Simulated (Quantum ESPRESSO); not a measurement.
# Monolayer ZrBr: surface electronic structure, part 4 of 10

Wanted: the bands by layer, the work function or ionisation potential, and valence spectra of monolayer ZrBr.

Quantum ESPRESSO 7.5; DFT, PBEsol, plane waves, ultrasoft GBRV pseudopotentials, scalar-relativistic (the session's first sound run).

So far, work function, upper face (eV): step 5 (planar potential and vacuum level) 3.56.

## 6. Projected DOS and spectra

projwfc.x splits the states by atom and shell, which the spectra need, since each shell has its own cross section.

The input, projwfc.in:

```
&projwfc
  prefix = 'pes'
  outdir = './tmp'
  filpdos = 'pes'
  ngauss = 0
  degauss = 0.01102
  DeltaE = 0.05
  Emin = -27.49
  Emax = 14.51
/
```

Started as:

```console
> OMP_NUM_THREADS=1 mpirun -n 8 projwfc.x -in projwfc.in > projwfc.out
```

What it wrote:

```text
[banner, memory and clock lines left out]
Program PROJWFC v.7.5 starts

          URL

     ./tmp/pes.save/

     IMPORTANT: XC functional enforced from input :
     Exchange-correlation= PBESOL
                           (   1   4  10   8   0   0   0)
     Any further DFT definition will be discarded
     Please, verify this is what you really want

     negative rho (up, down):  1.263E-01 0.000E+00

     Gaussian broadening (read from input): ngauss,degauss=   0    0.011020

     Calling projwave ....
     one sub-group per band group will be used

     linear algebra parallelized on   4 procs

  Problem Sizes
  natomwfc =           34
  nx       =           17
  nbnd     =           27
  nkstot   =           74
  npwx     =          845
  nkb      =           72

     Atomic states used for projection
     (read from pseudopotential files):

     state #   1: atom   1 (Br ), wfc  1 (l=0 m= 1)
     state #   2: atom   1 (Br ), wfc  2 (l=1 m= 1)
     state #   3: atom   1 (Br ), wfc  2 (l=1 m= 2)
     state #   4: atom   1 (Br ), wfc  2 (l=1 m= 3)
     state #   5: atom   2 (Zr ), wfc  1 (l=0 m= 1)
     state #   6: atom   2 (Zr ), wfc  2 (l=1 m= 1)
     state #   7: atom   2 (Zr ), wfc  2 (l=1 m= 2)
     state #   8: atom   2 (Zr ), wfc  2 (l=1 m= 3)
     state #   9: atom   2 (Zr ), wfc  3 (l=2 m= 1)
     state #  10: atom   2 (Zr ), wfc  3 (l=2 m= 2)
     state #  11: atom   2 (Zr ), wfc  3 (l=2 m= 3)
     state #  12: atom   2 (Zr ), wfc  3 (l=2 m= 4)
     state #  13: atom   2 (Zr ), wfc  3 (l=2 m= 5)
     state #  14: atom   2 (Zr ), wfc  4 (l=0 m= 1)
     state #  15: atom   2 (Zr ), wfc  5 (l=1 m= 1)
     state #  16: atom   2 (Zr ), wfc  5 (l=1 m= 2)
     state #  17: atom   2 (Zr ), wfc  5 (l=1 m= 3)
     state #  18: atom   3 (Zr ), wfc  1 (l=0 m= 1)
     state #  19: atom   3 (Zr ), wfc  2 (l=1 m= 1)
     state #  20: atom   3 (Zr ), wfc  2 (l=1 m= 2)
     state #  21: atom   3 (Zr ), wfc  2 (l=1 m= 3)
     state #  22: atom   3 (Zr ), wfc  3 (l=2 m= 1)
     state #  23: atom   3 (Zr ), wfc  3 (l=2 m= 2)
     state #  24: atom   3 (Zr ), wfc  3 (l=2 m= 3)
     state #  25: atom   3 (Zr ), wfc  3 (l=2 m= 4)
     state #  26: atom   3 (Zr ), wfc  3 (l=2 m= 5)
     state #  27: atom   3 (Zr ), wfc  4 (l=0 m= 1)
     state #  28: atom   3 (Zr ), wfc  5 (l=1 m= 1)
     state #  29: atom   3 (Zr ), wfc  5 (l=1 m= 2)
     state #  30: atom   3 (Zr ), wfc  5 (l=1 m= 3)
     state #  31: atom   4 (Br ), wfc  1 (l=0 m= 1)
     state #  32: atom   4 (Br ), wfc  2 (l=1 m= 1)
     state #  33: atom   4 (Br ), wfc  2 (l=1 m= 2)
     state #  34: atom   4 (Br ), wfc  2 (l=1 m= 3)

 k =   0.0000000000  0.0000000000  0.0000000000
==== e(   1) =   -46.98824 eV ====
     psi = 0.462*[#   5]+0.462*[#  18]+0.019*[#  15]+0.019*[#  28]+0.017*[#  14]
          +0.017*[#  27]+0.001*[#   2]+0.001*[#  32]
    |psi|^2 = 1.000
==== e(   2) =   -46.88135 eV ====
     psi = 0.450*[#   5]+0.450*[#  18]+0.034*[#  15]+0.034*[#  28]+0.007*[#  14]
          +0.007*[#  27]+0.005*[#   9]+0.005*[#  22]+0.003*[#   2]+0.003*[#  32]

    |psi|^2 = 1.000
==== e(   3) =   -25.36519 eV ====
     psi = 0.483*[#   6]+0.483*[#  19]+0.010*[#  15]+0.010*[#  28]+0.003*[#   1]
          +0.003*[#   2]+0.003*[#  31]+0.003*[#  32]
    |psi|^2 = 1.000
==== e(   4) =   -24.88353 eV ====
     psi = 0.368*[#   8]+0.368*[#  21]+0.124*[#   7]+0.124*[#  20]+0.006*[#  17]
          +0.006*[#  30]+0.002*[#  16]+0.002*[#  29]
    |psi|^2 = 1.000
==== e(   5) =   -24.87798 eV ====
     psi = 0.367*[#   7]+0.367*[#  20]+0.124*[#   8]+0.124*[#  21]+0.006*[#  16]
          +0.006*[#  29]+0.002*[#  17]+0.002*[#  30]
    |psi|^2 = 1.000
==== e(   6) =   -24.84736 eV ====
     psi = 0.485*[#   6]+0.485*[#  19]+0.010*[#  14]+0.010*[#  27]+0.003*[#   1]
          +0.003*[#  31]+0.002*[#   2]+0.002*[#  32]
    |psi|^2 = 1.000
==== e(   7) =   -24.74516 eV ====
     psi = 0.364*[#   8]+0.364*[#  21]+0.122*[#   7]+0.122*[#  20]+0.009*[#  17]
          +0.009*[#  30]+0.003*[#  16]+0.003*[#  29]
    |psi|^2 = 1.000
==== e(   8) =   -24.74244 eV ====
     psi = 0.364*[#   7]+0.364*[#  20]+0.122*[#   8]+0.122*[#  21]+0.009*[#  16]
          +0.009*[#  29]+0.003*[#  17]+0.003*[#  30]
    |psi|^2 = 1.000
==== e(   9) =   -14.84802 eV ====
     psi = 0.360*[#  31]+0.360*[#   1]+0.084*[#  14]+0.084*[#  27]+0.048*[#  15]
          +0.048*[#  28]+0.005*[#   6]+0.005*[#  19]+0.002*[#   9]+0.002*[#  22]
          +0.001*[#   5]+0.001*[#  18]
    |psi|^2 = 1.000
==== e(  10) =   -14.81665 eV ====
     psi = 0.338*[#   1]+0.338*[#  31]+0.122*[#  15]+0.122*[#  28]+0.028*[#  14]
          +0.028*[#  27]+0.007*[#   6]+0.007*[#  19]+0.004*[#   5]+0.004*[#  18]
          +0.002*[#   9]+0.002*[#  22]
    |psi|^2 = 1.000
==== e(  11) =    -3.98627 eV ====
     psi = 0.301*[#   2]+0.301*[#  32]+0.106*[#  14]+0.106*[#  27]+0.046*[#  15]
          +0.046*[#  28]+0.019*[#   9]+0.019*[#  22]+0.018*[#   5]+0.018*[#  18]
          +0.009*[#   1]+0.009*[#  31]
    |psi|^2 = 0.996
==== e(  12) =    -3.57991 eV ====
     psi = 0.378*[#   2]+0.378*[#  32]+0.066*[#   9]+0.066*[#  22]+0.037*[#  14]
          +0.037*[#  27]+0.008*[#   1]+0.008*[#  31]+0.004*[#   5]+0.004*[#  18]
          +0.003*[#   6]+0.003*[#  19]+0.002*[#  15]+0.002*[#  28]
    |psi|^2 = 0.997
==== e(  13) =    -1.31895 eV ====
     psi = 0.301*[#  34]+0.301*[#   4]+0.101*[#   3]+0.101*[#  33]+0.042*[#  12]
          +0.042*[#  25]+0.029*[#  11]+0.029*[#  24]+0.014*[#  13]+0.014*[#  26]
          +0.010*[#  10]+0.010*[#  23]+0.001*[#  17]+0.001*[#  30]
    |psi|^2 = 0.996
==== e(  14) =    -1.28781 eV ====
     psi = 0.301*[#   3]+0.301*[#  33]+0.101*[#   4]+0.101*[#  34]+0.042*[#  13]
          +0.042*[#  26]+0.028*[#  10]+0.028*[#  23]+0.014*[#  12]+0.014*[#  25]
          +0.010*[#  11]+0.010*[#  24]+0.001*[#  16]+0.001*[#  29]
    |psi|^2 = 0.996
==== e(  15) =    -1.20150 eV ====
     psi = 0.320*[#   4]+0.320*[#  34]+0.108*[#   3]+0.108*[#  33]+0.039*[#  12]
          +0.039*[#  25]+0.013*[#  13]+0.013*[#  26]+0.012*[#  11]+0.012*[#  24]
          +0.004*[#  10]+0.004*[#  23]+0.002*[#  17]+0.002*[#  30]
    |psi|^2 = 0.996
==== e(  16) =    -1.17141 eV ====
     psi = 0.320*[#   3]+0.321*[#  33]+0.108*[#   4]+0.108*[#  34]+0.038*[#  13]
          +0.038*[#  26]+0.013*[#  12]+0.013*[#  25]+0.012*[#  10]+0.012*[#  23]
          +0.004*[#  11]+0.004*[#  24]+0.002*[#  16]+0.002*[#  29]
    |psi|^2 = 0.996
[...]
+0.072*[#  28]+0.014*[#   5]+0.014*[#  18]+0.010*[#   6]+0.010*[#  19]
          +0.009*[#   1]+0.009*[#  31]+0.003*[#   9]+0.003*[#  22]
[...]
+0.010*[#  27]+0.009*[#  15]+0.009*[#  28]+0.003*[#   5]+0.003*[#  18]
          +0.002*[#   1]+0.002*[#  31]
[...]
psi = 0.490*[#   7]+0.490*[#  20]+0.008*[#  16]+0.008*[#  29]
[...]
+0.006*[#  19]+0.003*[#  14]+0.003*[#  27]
[...]
psi = 0.485*[#   7]+0.485*[#  20]+0.012*[#  16]+0.012*[#  29]
[...]
+0.001*[#  24]
[...]
+0.001*[#  24]
[...]
+0.010*[#  17]+0.010*[#  30]+0.010*[#   1]+0.010*[#  31]
[...]
+0.002*[#  17]+0.002*[#  22]+0.002*[#  30]
[...]
+0.002*[#  22]+0.001*[#   3]+0.001*[#  33]
[...]
+0.020*[#  23]+0.003*[#  16]+0.003*[#  29]
[...]
+0.002*[#  12]+0.002*[#  25]
[...]
+0.004*[#  30]+0.002*[#   5]+0.002*[#  18]
[...]
+0.001*[#   2]+0.001*[#  32]+0.001*[#  17]+0.001*[#  30]
[...]
+0.002*[#  27]+0.001*[#  17]+0.001*[#  30]
[...]
+0.001*[#  12]+0.001*[#  15]+0.001*[#  25]+0.001*[#  28]
[...]
+0.002*[#  23]+0.001*[#  13]+0.001*[#  26]
[...]
+0.001*[#  12]+0.001*[#  25]
[...]
+0.007*[#  22]+0.003*[#   2]+0.003*[#  32]
[...]
+0.002*[#  32]+0.001*[#  17]+0.001*[#  30]
[...]
k =   0.0000000000  0.1920122892  0.0000000000
[...]
+0.002*[#   2]+0.002*[#  32]
[...]
+0.001*[#  11]+0.001*[#  14]+0.001*[#  24]+0.001*[#  27]
[...]
+0.002*[#   1]+0.002*[#  31]
[...]
psi = 0.491*[#   7]+0.491*[#  20]+0.007*[#  16]+0.007*[#  29]
[...]
+0.001*[#   2]+0.001*[#  32]
[...]
+0.001*[#   4]+0.001*[#  34]+0.001*[#   9]+0.001*[#  22]
[...]
psi = 0.485*[#   7]+0.485*[#  20]+0.013*[#  16]+0.013*[#  29]
[...]
+0.002*[#  18]
[...]
+0.001*[#   8]+0.001*[#  21]
[...]
+0.002*[#   1]+0.002*[#  31]+0.001*[#   8]+0.001*[#  21]
[...]
+0.005*[#  17]+0.005*[#  30]+0.004*[#  15]+0.004*[#  28]
[...]
+0.004*[#  31]
[...]
+0.005*[#  31]
[...]
k =   0.0000000000  0.2880184338  0.0000000000
[...]
+0.009*[#  28]
[...]
+0.001*[#  24]+0.001*[#  32]+0.001*[#   9]+0.001*[#  22]
[...]
+0.001*[#  30]
[...]
psi = 0.491*[#   7]+0.491*[#  20]+0.007*[#  16]+0.007*[#  29]
[...]
+0.002*[#  22]
[...]
+0.001*[#  19]
[...]
+0.007*[#  28]
[...]
k =   0.0000000000  0.3840245784  0.0000000000
[...]
+0.001*[#  31]
[...]
+0.001*[#  33]
[...]
+0.001*[#  30]
[...]
k =   0.0000000000  0.4800307230  0.0000000000
[...]
+0.001*[#  33]
[...]
k =   0.0000000000 -0.5760368676  0.0000000000
[...]
k =   0.0833333333 -0.0476731950  0.0000000000
[...]
k =   0.0833333333  0.0483329496  0.0000000000
[...]
k =   0.0833333333  0.1443390942  0.0000000000
[...]
k =   0.0833333333  0.2403452388  0.0000000000
[...]
k =   0.0833333333  0.3363513834  0.0000000000
[...]
[... cut ...]
    5.33843 eV ====
[...]
k =   0.4166666667 -0.4303782644  0.0000000000
[...]
+0.001*[#  14]+0.001*[#  24]+0.001*[#  27]
[...]
+0.002*[#  12]+0.002*[#  25]+0.001*[#   6]+0.001*[#  19]
[...]
+0.001*[#   7]+0.001*[#  19]+0.001*[#  20]
[...]
+0.004*[#  30]+0.002*[#  16]+0.002*[#  29]
[...]
+0.004*[#   1]+0.004*[#  31]+0.001*[#   7]+0.001*[#  20]
[...]
+0.002*[#   8]+0.002*[#  20]+0.002*[#  21]
[...]
+0.002*[#   5]+0.002*[#  18]
[...]
+0.001*[#   8]+0.001*[#  21]
[...]
+0.001*[#  27]+0.001*[#   1]+0.001*[#  31]
[...]
+0.003*[#  16]+0.003*[#  29]+0.002*[#  15]+0.002*[#  28]
[...]
+0.002*[#  28]
[...]
+0.001*[#  28]
[...]
+0.003*[#   1]+0.003*[#  31]+0.002*[#  15]+0.002*[#  28]
[...]
+0.003*[#  28]
[...]
+0.004*[#  16]+0.004*[#  29]+0.003*[#   3]+0.003*[#  33]
[...]
+0.003*[#  34]+0.001*[#   5]+0.001*[#  18]
[...]
k =   0.4166666667 -0.3343721198  0.0000000000
[...]
+0.002*[#  10]+0.002*[#  23]
[...]
+0.002*[#  23]+0.002*[#  30]+0.001*[#   3]+0.001*[#  33]
[...]
+0.001*[#  32]
[...]
+0.002*[#   2]+0.002*[#  32]
[...]
+0.001*[#   3]+0.001*[#  33]+0.001*[#   4]+0.001*[#  34]
[...]
+0.001*[#   3]+0.001*[#  17]+0.001*[#  30]+0.001*[#  33]
[...]
+0.001*[#  11]+0.001*[#  24]
[...]
+0.001*[#   8]+0.001*[#  21]
[...]
+0.001*[#   8]+0.001*[#  21]
[...]
+0.001*[#  19]
    |psi|^2 = 0.996
==== e(  12) =    -4.27880 eV ====
     psi = 0.280*[#   3]+0.280*[#  33]+0.107*[#   4]+0.107*[#  34]+0.023*[#  14]
[...]
+0.001*[#  18]
    |psi|^2 = 0.996
==== e(  13) =    -2.85747 eV ====
     psi = 0.393*[#  32]+0.393*[#   2]+0.033*[#  13]+0.033*[#  26]+0.022*[#  10]
[...]
+0.001*[#  21]
    |psi|^2 = 0.997
==== e(  14) =    -2.82666 eV ====
     psi = 0.391*[#   2]+0.391*[#  32]+0.034*[#  13]+0.034*[#  26]+0.014*[#  12]
[...]
+0.002*[#  34]+0.001*[#   8]+0.001*[#  21]
    |psi|^2 = 0.997
==== e(  15) =    -2.13256 eV ====
     psi = 0.298*[#   4]+0.298*[#  34]+0.112*[#   3]+0.112*[#  33]+0.047*[#  11]
[...]
|psi|^2 = 0.997
==== e(  16) =    -2.09087 eV ====
     psi = 0.309*[#   4]+0.309*[#  34]+0.113*[#   3]+0.113*[#  33]+0.042*[#  11]
[...]
+0.003*[#  29]+0.001*[#  12]+0.001*[#  25]
    |psi|^2 = 0.997
==== e(  17) =     0.38971 eV ====
     psi = 0.150*[#  13]+0.150*[#  26]+0.111*[#  10]+0.111*[#  23]+0.063*[#   9]
[...]
+0.007*[#  29]+0.007*[#  17]+0.007*[#  30]+0.005*[#  14]+0.005*[#  27]
          +0.005*[#  15]+0.005*[#  28]+0.003*[#   4]+0.003*[#  34]+0.001*[#   5]
          +0.001*[#  18]
    |psi|^2 = 0.993
==== e(  18) =     1.24519 eV ====
     psi = 0.101*[#   9]+0.101*[#  22]+0.082*[#  16]+0.082*[#  29]+0.068*[#  13]
          +0.068*[#  26]+0.065*[#  10]+0.065*[#  23]+0.040*[#  17]+0.040*[#  30]
          +0.031*[#  11]+0.031*[#  24]+0.026*[#  15]+0.026*[#  28]+0.021*[#  14]
          +0.021*[#  27]+0.020*[#  12]+0.020*[#  25]+0.010*[#   3]+0.010*[#  33]
          +0.010*[#   2]+0.010*[#  32]+0.006*[#   4]+0.006*[#  34]+0.006*[#   7]
          +0.006*[#  20]+0.005*[#   5]+0.005*[#  18]+0.003*[#   8]+0.003*[#  21]
          +0.002*[#   6]+0.002*[#  19]
    |psi|^2 = 0.994
==== e(  19) =     1.43402 eV ====
     psi = 0.123*[#  13]+0.123*[#  26]+0.080*[#  12]+0.080*[#  25]+0.065*[#  16]
          +0.065*[#  29]+0.046*[#  10]+0.046*[#  23]+0.038*[#   9]+0.038*[#  22]
          +0.032*[#  15]+0.032*[#  28]+0.029*[#   2]+0.029*[#  32]+
```

It took 2.7 s on 8 MPI ranks of Arm Neoverse N1, shared host; 22 s of CPU time.

Numbers from this step:

* zero of energy: Fermi level
* share of occupied states in no projected shell: 0.0026 of the occupied states in the window
* DOS at the Fermi level: 0.7949 states/eV/cell

The DOS has structure finer than the step of the table below, so its rows give means over 1 eV, whole bins alone (the curve runs from -29.8 to 2.63 eV). Peaks (eV: height): total -27.4: 22.7, -16.8: 8.12, -5.4: 9.01, 0.8: 7.69; Br 4p -6.5: 3.32, -5.4: 7.09, -4.5: 3.38, 0.8: 0.853; Zr 4d -2.0: 2.98, -1.1: 4.01, 0.8: 6.38, 2.2: 3.19; Zr 5p -16.9: 0.815, -5.4: 0.364, -2.0: 1.05, -1.2: 1.18; Zr 5s -17.2: 0.192, -6.4: 0.249, -2.1: 0.487, -1.1: 0.299.

Table of DOS by E, zero at the Fermi level; means over each step; values in states/eV/cell:

| E (eV) | total | Br 4p | Zr 4d | Zr 5p | Zr 5s | Br 4s | Zr 4p |
| --- | --- | --- | --- | --- | --- | --- | --- |
| -29 | 0 | 0 | 0 | 0 | 0 | 0 | 0 |
| -28 | 5.47 | 0.0272 | 0.0278 | 0.0596 | 0.0161 | 0.0108 | 5.33 |
| -27 | 6.53 | 0.0248 | 0.0294 | 0.0977 | 0.0209 | 0.00743 | 6.35 |
| -26 | 0 | 0 | 0 | 0 | 0 | 0 | 0 |
| -25 | 0 | 0 | 0 | 0 | 0 | 0 | 0 |
| -24 | 0 | 0 | 0 | 0 | 0 | 0 | 0 |
| -23 | 0 | 0 | 0 | 0 | 0 | 0 | 0 |
| -22 | 0 | 0 | 0 | 0 | 0 | 0 | 0 |
| -21 | 0 | 0 | 0 | 0 | 0 | 0 | 0 |
| -20 | 0 | 0 | 0 | 0 | 0 | 0 | 0 |
| -19 | 0 | 0 | 0 | 0 | 0 | 0 | 0 |
| -18 | 0.0164 | 1.6e-5 | 1.3e-4 | 0.00288 | 0.00173 | 0.0116 | 0 |
| -17 | 3.92 | 0.00404 | 0.166 | 0.492 | 0.107 | 3.15 | 0 |
| -16 | 0.0600 | 3.2e-5 | 0.00348 | 0.00457 | 2.9e-4 | 0.0516 | 0 |
| -15 | 0 | 0 | 0 | 0 | 0 | 0 | 0 |
| -14 | 0 | 0 | 0 | 0 | 0 | 0 | 0 |
| -13 | 0 | 0 | 0 | 0 | 0 | 0 | 0 |
| -12 | 0 | 0 | 0 | 0 | 0 | 0 | 0 |
| -11 | 0 | 0 | 0 | 0 | 0 | 0 | 0 |
| -10 | 0 | 0 | 0 | 0 | 0 | 0 | 0 |
| -9 | 0 | 0 | 0 | 0 | 0 | 0 | 0 |
| -8 | 0 | 0 | 0 | 0 | 0 | 0 | 0 |
| -7 | 1.34 | 1.02 | 0.136 | 0.0968 | 0.0697 | 0.00520 | 0 |
| -6 | 3.93 | 2.99 | 0.402 | 0.250 | 0.216 | 0.0581 | 0 |
| -5 | 4.54 | 3.63 | 0.564 | 0.160 | 0.0946 | 0.0733 | 0 |
| -4 | 2.20 | 1.83 | 0.306 | 0.0311 | 0.0135 | 0.00342 | 0 |
| -3 | 0.00609 | 0.00439 | 0.00102 | 2.3e-4 | 3.9e-4 | 1.4e-5 | 0 |
| -2 | 2.87 | 0.352 | 1.82 | 0.462 | 0.213 | 0.00351 | 0 |
| -1 | 2.92 | 0.177 | 2.05 | 0.545 | 0.128 | 0.00156 | 0 |
| 0 | 1.31 | 0.0412 | 1.20 | 0.0116 | 0.0113 | 0.00558 | 0 |
| 1 | 4.64 | 0.480 | 3.88 | 0.0749 | 0.0464 | 0.0311 | 0 |
| 2 | 3.16 | 0.266 | 2.59 | 0.123 | 0.0186 | 0.0480 | 0 |

Simulated valence spectra by photon energy, shown to 13 eV, since a deeper line would dwarf them at some energies; the 100 % can be that line's tail at the edge; this run's widths, added to any smearing of the DOS itself: Gaussian 0.1 eV, Lorentzian 0.05 eV plus 0.08 an eV of depth. The intensity by binding energy, zero at the Fermi level; values in % of the maximum within 13 eV:

```csv
binding energy (eV),21.2 eV,40.8 eV,100 eV,1486.7 eV,5414.7 eV
-1.0,0.994,1.19,1.00,1.14,1.15
-0.5,1.47,1.70,1.29,1.46,1.37
0.0,8.45,9.67,4.40,5.18,2.95
0.5,17.0,19.3,8.43,9.94,5.26
1.0,76.3,85.9,38.0,44.5,23.8
1.5,65.0,73.2,32.0,37.6,19.7
2.0,65.7,71.2,38.2,42.8,28.4
2.5,11.0,11.3,7.93,8.58,7.00
3.0,6.86,6.21,6.15,6.49,6.11
3.5,14.9,12.0,13.9,14.5,13.9
4.0,48.4,37.5,44.9,46.5,44.3
4.5,66.9,51.3,62.9,64.7,62.3
5.0,71.8,55.0,70.2,71.0,70.0
5.5,95.4,72.9,95.7,95.7,95.9
6.0,63.2,48.3,63.8,63.9,64.4
6.5,52.5,40.1,52.3,52.9,53.0
7.0,24.1,18.6,24.2,24.6,24.7
7.5,8.12,6.67,8.75,8.91,9.28
8.0,4.11,3.67,4.92,5.00,5.47
8.5,2.57,2.54,3.50,3.55,4.09
9.0,1.78,1.98,2.85,2.86,3.47
9.5,1.32,1.67,2.53,2.51,3.20
10.0,1.02,1.49,2.40,2.33,3.11
10.5,0.819,1.38,2.39,2.26,3.15
11.0,0.671,1.33,2.48,2.27,3.31
11.5,-,1.31,2.67,2.36,3.57
12.0,-,1.33,2.98,2.52,3.96
12.5,-,1.37,3.44,2.78,4.51
```

Maxima picked by a test of local sharpness, so broad peaks and shoulders can be missing; peaks within 0.45 eV of a curve's cut are left out. Valence peaks, by row:

| photon energy (eV) | binding energy (eV) | height (% of the maximum within 13 eV) | main shell | its share (%) |
| --- | --- | --- | --- | --- |
| 21.2 | 5.398 | 100 | Br 4p | 84.49 |
| 21.2 | 4.498 | 67.13 | Br 4p | 83.51 |
| 21.2 | 1.948 | 69.13 | Zr 4d | 82.05 |
| 21.2 | 1.598 | 67.68 | Zr 4d | 90.11 |
| 21.2 | 1.098 | 88.87 | Zr 4d | 90.65 |
| 21.2 | 0.09825 | 11.95 | Zr 4d | 91.39 |
| 40.8 | 27.5 | 140 | Zr 4p | 99.42 |
| 40.8 | 16.85 | 10.58 | Br 4s | 61 |
| 40.8 | 5.398 | 76.51 | Br 4p | 75.1 |
| 40.8 | 4.498 | 51.51 | Br 4p | 74.02 |
| 40.8 | 1.898 | 75.58 | Zr 4d | 88.64 |
| 40.8 | 1.598 | 75.98 | Zr 4d | 93.29 |
| 40.8 | 1.098 | 100 | Zr 4d | 93.63 |
| 40.8 | 0.09825 | 13.67 | Zr 4d | 92.86 |
| 100 | 27.5 | 86.43 | Zr 4p | 98.32 |
| 100 | 16.85 | 95.42 | Br 4s | 97.22 |
| 100 | 5.398 | 100 | Br 4p | 84.79 |
| 100 | 4.548 | 63.26 | Br 4p | 88.91 |
| 100 | 1.948 | 39.46 | Zr 4d | 57.81 |
| 100 | 1.098 | 44.22 | Zr 4d | 73.25 |
| 100 | 0.09825 | 5.933 | Zr 4d | 74.04 |
| 1487 | 27.5 | 187.7 | Zr 4p | 99.41 |
| 1487 | 16.85 | 50.11 | Br 4s | 92.06 |
| 1487 | 5.398 | 100 | Br 4p | 86.99 |
| 1487 | 4.548 | 65 | Br 4p | 88.78 |
| 1487 | 1.948 | 44.4 | Zr 4d | 63.56 |
| 1487 | 1.098 | 51.85 | Zr 4d | 77.28 |
| 1487 | 0.09825 | 7.029 | Zr 4d | 77.32 |
| 5415 | 27.5 | 234.3 | Zr 4p | 99.35 |
| 5415 | 16.85 | 105.3 | Br 4s | 95.89 |
| 5415 | 5.398 | 100 | Br 4p | 86.49 |
| 5415 | 4.548 | 62.65 | Br 4p | 91.58 |
| 5415 | 1.998 | 29.03 | Br 4p | 43.52 |
| 5415 | 1.098 | 27.67 | Zr 4d | 48.03 |

(Part 4 of 10 ends here.)

[Logs are printed without paths, hosts, clocks, repeated set-up lines and the standing remarks that a program may print on its own settings, such as how far it seeks lower states.]

[Hosts, paths, dates, database ids (printed as entryN), source tags and the programs' standing remarks are cut or masked in the printed files.]

[Maps of the electrostatic potential energy from the unnamed code leave out the sawtooth potential of an applied field or a dipole correction, so their vacuum need not be flat; work functions include it.]
